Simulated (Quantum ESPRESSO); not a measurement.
The O K edge of atom 3 in TiO2 (Anatase, I4_1/amd), with 2 Ti at 1.93 Å and 1 Ti at 1.98 Å (distorted T-shaped, site symmetry 2mm), was computed in 3 ways: excited-electron core hole (neutral cell), full core hole (charged cell) and no core hole. Program and functional: Quantum ESPRESSO XSpectra, PBE, Lorentzian half width 0.4 eV; cells of 6 and 12 atoms (the run without a hole in the smaller).

Each run is counted from its own lowest empty level or Fermi level and scaled to a mean of 1 over its first 20 eV. (XSpectra's own axis starts at xe0, in the gap; it has been shifted.)

```csv
E (eV),run 1,run 2,run 3
-2.0,0.06,0.06,0.06
-1.0,0.12,0.11,0.10
0.0,0.40,0.29,0.24
1.0,1.60,1.48,1.05
2.0,0.93,1.02,1.81
3.0,1.29,1.20,0.91
4.0,1.70,1.77,1.63
5.0,0.95,1.00,2.05
6.0,0.37,0.31,0.57
7.0,0.49,0.32,0.40
8.0,0.79,0.57,0.56
9.0,1.04,0.95,0.83
10.0,0.99,1.04,0.91
11.0,0.74,0.91,0.70
12.0,0.93,0.85,0.67
13.0,1.20,1.10,0.77
14.0,1.81,1.48,0.96
15.0,1.81,2.04,1.72
16.0,1.11,1.59,1.86
17.0,0.58,0.88,1.09
18.0,0.54,0.52,0.58
19.0,0.62,0.58,0.59
20.0,0.84,0.68,0.64
21.0,1.00,0.92,0.83
22.0,0.94,1.01,0.87
23.0,0.78,0.87,0.87
24.0,0.77,0.79,0.77
25.0,0.60,0.74,0.69
26.0,0.48,0.56,0.50
27.0,0.48,0.49,0.45
28.0,0.61,0.50,0.41
29.0,0.66,0.65,0.53
30.0,0.69,0.67,0.53
31.0,0.72,0.74,0.55
32.0,0.85,0.85,0.60
```

Question: Which run is which?

Run 1: excited-electron core hole (neutral cell) (area from −2 to 6 eV 7.1, main maxima 1.2 eV (1.63), 3.4 eV (1.77), 8.8 eV (1.05) and 14.4 eV (2.02)). Run 2: full core hole (charged cell) (area from −2 to 6 eV 7.1, main maxima 1.3 eV (1.70), 3.6 eV (1.85), 9.4 eV (1.07) and 14.9 eV (2.06)). Run 3: no core hole (area from −2 to 6 eV 8.2, main maxima 1.6 eV (1.87), 4.8 eV (2.11), 16.0 eV (1.86) and 21.5 eV (0.94)). With each curve scaled to its own mean, the area from −2 to 6 eV with the hole is 7.1 against 8.2, and the centre of weight from −1 to 20 eV moves by +0.2 eV (first and strongest maxima below 20 eV: 1.6 eV (1.87), 4.8 eV (2.11) and 16.0 eV (1.86) without the hole, 1.2 eV (1.63), 3.4 eV (1.77) and 14.4 eV (2.02) with it): the weight at the onset falls, probably as the absorber's own filled states drop away from the neighbours' empty ones and mix less with them.

Wall times in the study that this comes from, which may hold more runs than are used here (PBE, TiO2, cutoff 52 Ry), all on 8 MPI ranks of Arm Neoverse N1, shared host:

| program | run | atoms | k-mesh | core hole | wall time |
| --- | --- | --- | --- | --- | --- |
| Quantum ESPRESSO's pw.x | SCF | 6 | 10×10×10 | – | 4.1 min |
| Quantum ESPRESSO's xspectra.x | absorption spectrum | 6 | 8×8×8 | – | 7.3 min |
| Quantum ESPRESSO's pw.x | SCF | 12 | 4×4×4 | FCH | 3.2 min |
| Quantum ESPRESSO's xspectra.x | absorption spectrum | 12 | 5×4×5 | FCH | 5.1 min |
| Quantum ESPRESSO's pw.x | SCF | 12 | 4×4×4 | XCH | 1.9 min |
| Quantum ESPRESSO's xspectra.x | absorption spectrum | 12 | 5×4×5 | XCH | 5.1 min |

Each time is that of one step. Some steps read the files of earlier runs, which need not all be listed here.

[Banner, clock and machine lines of the logs are left out without a mark of their own.]

[Logs are printed without paths, hosts, clocks, repeated set-up lines and the standing remarks that a program may print on its own settings, such as how far it seeks lower states.]

[Hosts, paths, dates, database ids (printed as entryN), source tags and the programs' standing remarks are cut or masked in the printed files.]

[Lists of maxima count a maximum above −3 eV only where it reaches 4 % of the highest in the window and stands out from its surroundings by 2 % of it (1.5 % where it reaches 55 %); shoulders and weaker maxima are passed over, and of the rest the first, up to two pre-edge ones and the few strongest are named.]

[This study's Quantum ESPRESSO runs used version 7.5.]
